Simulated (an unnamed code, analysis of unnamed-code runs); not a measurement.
# V_S in MgS (Fm-3m), charge +1, part 2 of 2

Aim: the structure, spin and electronic states of V_S in MgS (Fm-3m) with charge +1. The model is a cell of 64 host atoms with 1 S taken out.

unnamed code; plane-wave PAW DFT, PBEsol; relaxation and single points of a defect supercell at fixed charge in a uniform background.

So far: The starting structure; Geometry, PBEsol.

## 3. Single point on the relaxed structure

Level of this step: plane-wave PAW DFT, PBEsol; single point of a charged defect supercell on the structure relaxed with PBEsol (unnamed code).

The relaxed structure is kept and the sampling changed to a 2×2×2 shifted mesh. This run also reports how far each state near the gap is spread, and the spin density at the nuclei.

The sampling is now a 2×2×2 shifted mesh.

File qp1_M1.point/input.yaml:

```yaml
crystal:
  checkpoint: "../qp1_M1.relax_smeared.run"
  host: checkpoint
total_charge: 1
basis:
  ecutwfc: 420
  xc_grid: 2
hamiltonian:
  xc: pbesol
kpoints:
  mp_grid: { grid: [2, 2, 2], shift: [0.5, 0.5, 0.5] }
magnetization:
  spin_polarized: true
  initial_magnetization: 1
  spin_locking: { lock_magnetization: hard }
scf:
  occupations: { method: fermi_dirac, width: 0.01 }
  max_iter: 80
output:
  forces: true
  eigenvalues: true
  charged_corrections:
    epsilon: 5.53
    static_epsilon: 14.81
    defect_position: [0.25, 0.5, 0.5]
  eigenstates: { localisation: true }
  populations: true
  efg: {}
  band_densities: [{ bands: [v1, v1] }, { bands: [c1, c1] }]
  write_density: true
  write_potential: true
  volumetric_format: npy
  elf: true
checkpoint:
  read: "../qp1_M1.relax_smeared.run"
  write: "../qp1_M1.point.run"
  compress: false
  write_wavefunctions: false
  write_every: 100000
```

The run is started by

```console
dft run input.yaml --threads 4 --pin off --max-ram 7536MiB --backend cpu --events-out ev --progress --plain --runs-dir out
```

Numbers of over 12 decimals in the logs are rounded to 6 here.

Output:

```text
[...]
Warning: at least one further symmetry operation maps every atom of the structure, as the run holds it, onto an atom to within 2.58e-5 (fractional), and is not used: no operation is sought that the atoms, as the run holds them, miss by more than 2.00e-5, [...]
crystal.checkpoint: the structure is that of <dir>, a `relax` run, at its step 5: its result, under pbesol at a charge of 1 e; 63 atoms read, 0 with a starting moment; crystal.structure_sha256 for this input is
[...]
Crystal: 63 atoms, lattice volume = 1113.160 Å³
Basis set: ecut = 420 eV, 21823 PW (Γ), exchange–correlation on 144×144×144 points (8 copies of the dense FFT grid, shifted against one another)
Bands: 316, of which v1, the nominal top of the filled ones, is band 253 counted from 1 (252 counted from 0)
Symmetry: 1 space group operations
[...]
k-points: 4 of 8 (time reversal used)
[...]
Starting moments: Σ|m| = 1 μB on 63 of 63 sites; this step starts from the density that it was given
[...]
SCF iter   8: F=-88716.411651 eV  HF=-88716.411651 eV  |F-HF|=4.37e-11  |Δ(HF+E_count)|=  3.93e-10  Δρ=4.18e-8 (↑4.12e-8 ↓4.18e-8)  dr2=1.21e-10  dr2_m=6.32e-13  M=1.000 μB ∫|m|=1.033 μB  ethr=1.00e-12  ⟨swp⟩=4.0  Hψ=10348  notcnv=0
SCF 1 converged in 8 iterations: F = -88716.411651 eV  dr2 = 1.21e-10
[...]
SCF converged after 8 iterations
Stability checked in part: among states of this total moment the steps that led to this state did not find it unstable. No probe was made; neither looks for a lower state of another moment (fixed_total_moment; see scf.lower_state_search)
an eigenvalue changed by more than its tolerance at an iteration that met the thresholds in force, so the SCF went on 1 time: the last check was not made
the last check of whether an eigenvalue changes by more than its tolerance under the output density was not made (no_room)
Magnetization: 1.0000 μB (253.0000 up, 252.0000 down)
Absolute magnetization: 1.0328 μB (∫|ρ↑−ρ↓|, with the PAW one-centre terms)
[...]
Per-site moments (μB) at R_I (Å): [(1.530835239478017e-5, 1.066872), (0.00148725, 1.067069), (0.00177619, 1.065855), [... 60 left out ...]
Free energy (F): -88716.411651 eV
[...]
Internal energy: -88716.411651 eV  (E = F + TS)
E sigma→0 (E₀):  -88716.411651 eV
Fermi energy:    8.263518 (↑ 8.733083, ↓ 7.429456) eV
[...]
--- Forces (eV/Å), atoms counted from 1 ---
  atom   1  Mg     0.00091874     0.00014143     0.00000498
  atom   2  Mg     0.00898763     0.00883854     0.00904427
  [... 9 atoms left out ...]
  atom  12  Mg     0.00008762     0.06793759     0.00029078
  [... 6 atoms left out ...]
  atom  19  Mg     0.00014658    -0.00013689     0.06776317
  [... 4 atoms left out ...]
  atom  24  S      0.00004415     0.02260127    -0.02263260
  atom  25  Mg     0.06787759     0.00016032     0.00008677
  [... 1 atom left out ...]
  atom  27  Mg     0.00007566     0.00021292    -0.06828782
  atom  28  Mg     0.00016130    -0.06791320     0.00005657
  atom  29  S     -0.02243027    -0.00005368     0.02260074
  atom  30  S     -0.02254830     0.02218661    -0.00001995
  atom  31  S     -0.00016020     0.02289103     0.02262454
  [... 24 atoms left out ...]
  atom  56  Mg    -0.06806005     0.00023078     0.00013759
  [... 7 atoms left out ...]
  max |Σ_I F_I| component: 3.92e-5 eV/Å
--- PAW observables at the nuclei: V_zz in 10²¹ V/m², potentials from the cell's mean, atoms counted from 1 ---
  [... 22 lines on atoms farther from the defect left out ...]
  atom  12  Mg V_zz =    +0.931970   η = 0.0021   by run symmetry: allowed
            electrostatic potential = -1100.691215 V   contact ρ = 7762.468390 e/Å³   contact ρ_s (e/Å³): all electrons +0.206154, valence +0.204274
  [... 12 lines on atoms farther from the defect left out ...]
  atom  19  Mg V_zz =    +0.931983   η = 0.0004   by run symmetry: allowed
[...]
atom  24  S  V_zz =    +1.411756   η = 0.4318   by run symmetry: allowed
[...]
atom  25  Mg V_zz =    +0.931999   η = 0.0009   by run symmetry: allowed
[...]
atom  27  Mg V_zz =    +0.931972   η = 0.0011   by run symmetry: allowed
[...]
atom  28  Mg V_zz =    +0.932163   η = 0.0001   by run symmetry: allowed
[...]
atom  29  S  V_zz =    +1.411419   η = 0.4321   by run symmetry: allowed
[...]
atom  30  S  V_zz =    +1.411672   η = 0.4317   by run symmetry: allowed
[...]
atom  31  S  V_zz =    +1.411267   η = 0.4329   by run symmetry: allowed
[...]
atom  56  Mg V_zz =    +0.932101   η = 0.0009   by run symmetry: allowed
[...]
--- Charged-cell corrections in eV (Makov–Payne, q = +1.000 e, ε = 5.530 of the electrons, 14.810 with the ions) ---
[...]
E_corr1          = +0.356437  (monopole, q²α_M/2εL)
  F Makov-Payne    = n/a  (the rows are of the electrons' constant alone; dft place-levels tells what screens the charge)
[...]
--- Band table (eV; the first three rows and the last of 8) ---
[...]
[... further k-points left out ...]
--- Löwdin populations: 63 sites ---
  site symbol       q [e]    m [muB]
     0     Mg      8.5584     0.0003
     1     Mg      8.5612     0.0032
  [... 9 atoms left out ...]
    11     Mg      8.6158     0.0649
  [... 6 atoms left out ...]
    18     Mg      8.6158     0.0650
  [... 4 atoms left out ...]
    23      S      7.2730     0.0120
    24     Mg      8.6158     0.0650
  [... 1 atom left out ...]
    26     Mg      8.6158     0.0649
    27     Mg      8.6158     0.0649
    28      S      7.2730     0.0120
    29      S      7.2730     0.0120
    30      S      7.2730     0.0120
  [... 24 atoms left out ...]
    55     Mg      8.6158     0.0649
  [... 7 atoms left out ...]
  spilling = 0.010227 (of n_electrons = 505.000000)
--- Band densities, each state counted as filled ---
  window                                       electrons  max residual (eV)  cut levels
  bands: [v1, v1]                    1.000000 + 1.000000             2.1e-5           0
  bands: [c1, c1]                    1.000000 + 1.000000             3.0e-5           8
```

Elapsed: 1.8 min, on 4 threads of Intel Xeon 6975P-C (Granite Rapids), shared host; peak memory 6.4 GiB; 6.9 min of CPU time.

In the SCF lines HF is the Harris–Foulkes energy and dr2 the Hartree energy of the density residual, in eV; the loop may stop once dr2 is under the threshold and the program's other checks hold. Hψ counts applications of the Hamiltonian.

Under PBEsol at a 2×2×2 shifted mesh the largest force component on this structure is 0.07 eV/Å.

From eigenstates.tsv, first k-point; energies on the run's zero. The participation number counts the atoms that a state is spread over, of 63; bands count from 0.

```
spin  band  energy (eV)  occupation  participation  largest share on  share
down   246        5.751        1.00           34.9               S39   0.05
down   247        5.911        1.00           28.5               S38   0.09
down   248        5.911        1.00           28.5               S38   0.09
down   249        5.967        1.00           34.0               S16   0.04
down   250        6.151        1.00           37.0               S46   0.04
down   251        6.151        1.00           37.0               S54   0.04
down   252        8.701        0.00           17.6              Mg12   0.09
down   253        9.673        0.00           37.0               Mg1   0.05
down   254        9.673        0.00           37.0              Mg34   0.04
down   255        9.777        0.00           35.1               Mg2   0.06
down   256       10.229        0.00           35.8              Mg12   0.05
  up   247        5.905        1.00           28.2               S38   0.10
  up   248        5.905        1.00           28.2               S38   0.10
  up   249        5.962        1.00           34.1               S16   0.04
  up   250        6.146        1.00           36.9               S46   0.04
  up   251        6.146        1.00           36.9               S54   0.04
  up   252        7.826        1.00           15.2              Mg12   0.10
  up   253        9.647        0.00           36.8               Mg1   0.05
  up   254        9.647        0.00           36.8              Mg34   0.05
  up   255        9.686        0.00           40.1               Mg2   0.05
  up   256        9.999        0.00           36.3              Mg12   0.05
  up   257       10.335        0.00           20.7              Mg25   0.12
```

Under PBEsol at the first k-point of a 2×2×2 shifted mesh, the highest filled state is spin up, spread over 15 of 63 atoms, and the lowest empty one, 0.87 eV above it, is spin down, spread over 18 of 63 atoms.

Löwdin populations of the atoms near the centre, and their excess over far atoms of the same element, which can also hold differences between inequivalent host sites (the log counts sites from 0):

```
atom  distance from the centre (Å)  electrons  excess
Mg28                          2.67      8.616   0.057
Mg25                          2.68      8.616   0.057
Mg27                          2.68      8.616   0.057
Mg19                          2.68      8.616   0.057
Mg56                          2.69      8.616   0.057
Mg12                          2.69      8.616   0.057
 S30                          3.61      7.273  -0.003
 S31                          3.61      7.273  -0.003
```

The atoms' spheres hold 0.24 of the 1 μB, none over 0.02 μB.

Isotropic hyperfine couplings from the contact spin densities (Fermi contact term with core polarisation, no dipolar part), the largest:

```
atom  isotope  distance from the centre (Å)  contact spin density (e/Å³)  A (MHz)
Mg19     25Mg                          2.68                        0.206     -8.4
Mg25     25Mg                          2.68                        0.206     -8.4
Mg12     25Mg                          2.69                        0.206     -8.4
Mg28     25Mg                          2.67                        0.206     -8.4
Mg56     25Mg                          2.69                        0.206     -8.4
Mg27     25Mg                          2.68                        0.206     -8.4
  S7      33S                          7.32                        0.115      5.8
 S46      33S                          7.32                        0.115      5.8
 S54      33S                          7.32                        0.115      5.8
  S8      33S                          3.62                       0.0896      4.6
```

Spin density in the ac plane at fractional y = 0.500, through the centre, with atoms of Mg and S within 0.45 Å of it.

Values in units of 1e-2 e/Å³, 13 rows by 16 columns, each cell a mean:
```
0.0 0.0 0.0 0.0 0.0 0.0 0.0 0.0 0.0 0.0 0.1 0.2 0.2 0.1 0.0 0.0
0.1 0.0 0.0 0.0 0.0 0.0 0.0 0.0 0.2 0.2 0.1 0.0 0.0 0.1 0.2 0.3
0.1 0.1 0.0 0.1 0.1 0.0 0.0 0.0 0.5 0.5 0.2 0.0 0.0 0.1 0.4 0.7
0.3 0.1 0.1 0.4 0.3 0.2 0.0 0.3 0.1 0.1 0.1 0.0 0.0 0.0 0.1 0.1
0.0 0.2 1.0 2.0 2.2 1.4 0.4 0.0 0.1 0.0 0.0 0.0 0.0 0.0 0.0 0.0
0.2 1.2 2.4 3.2 3.4 2.7 1.6 0.4 0.0 0.0 0.0 0.0 0.0 0.0 0.0 0.0
0.2 1.8 3.0 3.6 3.7 3.3 2.3 0.5 0.2 0.0 0.0 0.0 0.0 0.0 0.0 0.2
0.1 0.9 2.1 3.0 3.2 2.4 1.3 0.3 0.0 0.0 0.0 0.0 0.0 0.0 0.0 0.0
0.1 0.1 0.7 1.6 1.8 1.0 0.2 0.1 0.1 0.0 0.0 0.0 0.0 0.0 0.0 0.1
0.2 0.1 0.0 0.2 0.2 0.1 0.0 0.3 0.2 0.2 0.1 0.0 0.0 0.1 0.2 0.2
0.1 0.0 0.0 0.0 0.1 0.0 0.0 0.0 0.5 0.5 0.2 0.0 0.0 0.1 0.3 0.6
0.1 0.0 0.0 0.0 0.0 0.0 0.0 0.0 0.2 0.2 0.1 0.1 0.1 0.1 0.1 0.2
0.0 0.0 0.0 0.0 0.0 0.0 0.0 0.0 0.0 0.0 0.1 0.2 0.2 0.1 0.0 0.0
```
Columns run along a (10.4 Å), rows up along c (10.4 Å). Atoms in or near the plane, at fractional coordinates: Mg at (0.00, 0.00), Mg at (0.25, 0.24), S at (0.00, 0.25), S at (0.25, 0.00), Mg at (0.99, 0.50), Mg at (0.25, 0.76), S at (0.00, 0.75), Mg at (0.50, 0.00), Mg at (0.75, 0.25), S at (0.50, 0.25), S at (0.75, 0.00), Mg at (0.51, 0.50), Mg at (0.75, 0.75), S at (0.50, 0.75) and more.

ELF in the ac plane at fractional y = 0.500, through the centre, with atoms of Mg and S within 0.45 Å of it. It is the smooth field of the valence electrons, not physical close to the nuclei.

Ten even steps from '0' (0.05) to '9' (0.93), each cell a mean:
```
33038962598403331169833797113
10026899986200110047999984101
43212577752123433114788741123
98631011101368987410111101478
78872023301788788840133104788
05983132312895038960322305883
26983033303896248850233205885
89873000003789898730011003789
88642111112468886311344421368
12222466642222111026899862011
31014789874101331058877886002
23015899986103223069711697133
32015899985102332069833796123
10013678863100110047899984001
55432344432345543114688741134
98863100003578998520111101589
68984012103798679850123104897
04883132312895028960332305983
36982133312897358850233205885
99861012101589998630011002689
77521233321147775212344421257
11014789874101110026899862001
31037987897301320068877886102
23038940389403232179711697123
```
Columns run along a (10.4 Å), rows up along c (10.4 Å). Atoms in or near the plane, at fractional coordinates: Mg at (0.00, 0.00), Mg at (0.25, 0.24), S at (0.00, 0.25), S at (0.25, 0.00), Mg at (0.99, 0.50), Mg at (0.25, 0.76), S at (0.00, 0.75), Mg at (0.50, 0.00), Mg at (0.75, 0.25), S at (0.50, 0.25), S at (0.75, 0.00), Mg at (0.51, 0.50), Mg at (0.75, 0.75), S at (0.50, 0.75) and more.

Electrostatic potential energy in the ac plane at fractional y = 0.500, through the centre, with atoms of Mg and S within 0.45 Å of it. With pseudopotentials it is smooth inside the atoms' cores, unlike the true potential.

Values in eV, 13 rows by 16 columns, each cell a mean:
```
-30   0   5 -17 -22   0   5 -20 -31   0   5 -17 -22   0   5 -21
  5   8   9   5   4   8   9   6   5   9   9   6   5   8   9   6
-21  -1   4 -26 -37  -1   5 -17 -20   2   5 -21 -31   0   6 -15
-26  -6   4 -27 -39  -2   2 -25 -26  -3   3 -31 -44  -3   4 -23
  1   8   9   6   5   8   9   3   1   8   9   4   3   8   9   4
-13   5  10  10  10  10   7  -6 -18   2   7  -9 -14   4   5 -12
-48  -1   9  10  10  10   4 -32 -57 -10   1 -26 -26  -7   0 -46
 -2   6  10  10  10  10   8   1  -4   5   8  -1  -5   7   7  -2
 -7   6   8   2   0   7   8  -3  -6   7   8   0  -3   6   8  -2
-26  -9   3 -36 -50  -4   1 -26 -26  -5   3 -39 -53  -5   3 -25
-13   4   6 -14 -23   2   7  -9 -12   5   6 -10 -16   3   8  -7
  3   8   9   4   2   8   9   4   3   8   9   4   2   8   9   4
-44  -2   3 -23 -26  -4   4 -31 -44  -3   3 -23 -26  -4   3 -32
```
Columns run along a (10.4 Å; values clipped at the 3rd and 97th percentile), rows up along c (10.4 Å). Atoms in or near the plane, at fractional coordinates: Mg at (0.00, 0.00), Mg at (0.25, 0.24), S at (0.00, 0.25), S at (0.25, 0.00), Mg at (0.99, 0.50), Mg at (0.25, 0.76), S at (0.00, 0.75), Mg at (0.50, 0.00), Mg at (0.75, 0.25), S at (0.50, 0.25), S at (0.75, 0.00), Mg at (0.51, 0.50), Mg at (0.75, 0.75), S at (0.50, 0.75) and more.

## 4. Results

* charge: +1
* total moment: 1.00 μB, locked in the input
* energy gained in the first finished relaxation of this state as set up: 0.71 eV, from the randomly displaced start
* largest displacement from the ideal sites: 0.09 Å
* atoms nearest to the centre: Mg 2.67, Mg 2.68, Mg 2.68, Mg 2.68, Mg 2.69, Mg 2.69 Å
* highest filled state at the first k-point: spin up, spread over 15 of 63 atoms
* lowest empty state at the first k-point: 0.87 eV above it, spin down, spread over 18 of 63 atoms
* largest contact hyperfine coupling: -8.4 MHz (25Mg, Mg19)

At charge +1 the cell relaxes by 0.71 eV from its start (a figure that depends in part on that start) in its first finished relaxation; after the last one (PBEsol) atoms stand up to 0.09 Å from the ideal sites; at the first k-point the highest filled state is spread over 15 of 63 atoms and the lowest empty one lies 0.87 eV above it. place-levels (PBEsol) holds charge +1 at 1 μB. The energy fell by 0.705 eV from the randomly displaced start; against the sites as typed, Mg27 ends farthest off, by 0.09 Å, once the mean shift is taken out. Against a neutral run at the same places, place-levels reads the difference in charge as narrow (1.44 Å where it is widest against the cell, wide from 1.80 Å); the carrier so read can be that of either run. Keep in mind: PBEsol makes the gap too small and tends to spread out bound carriers.

[Logs are printed without paths, hosts, clocks, repeated set-up lines and the standing remarks that a program may print on its own settings, such as how far it seeks lower states.]

[Hosts, paths, dates, database ids (printed as entryN), source tags and the programs' standing remarks are cut or masked in the printed files.]

[A defect's name tells the site on which it was built; relaxed atoms can leave that site.]

[For some hosts the program warned that the k-mesh of the response run may be too coarse for force constants and the static dielectric constant; such warnings are not shown here.]
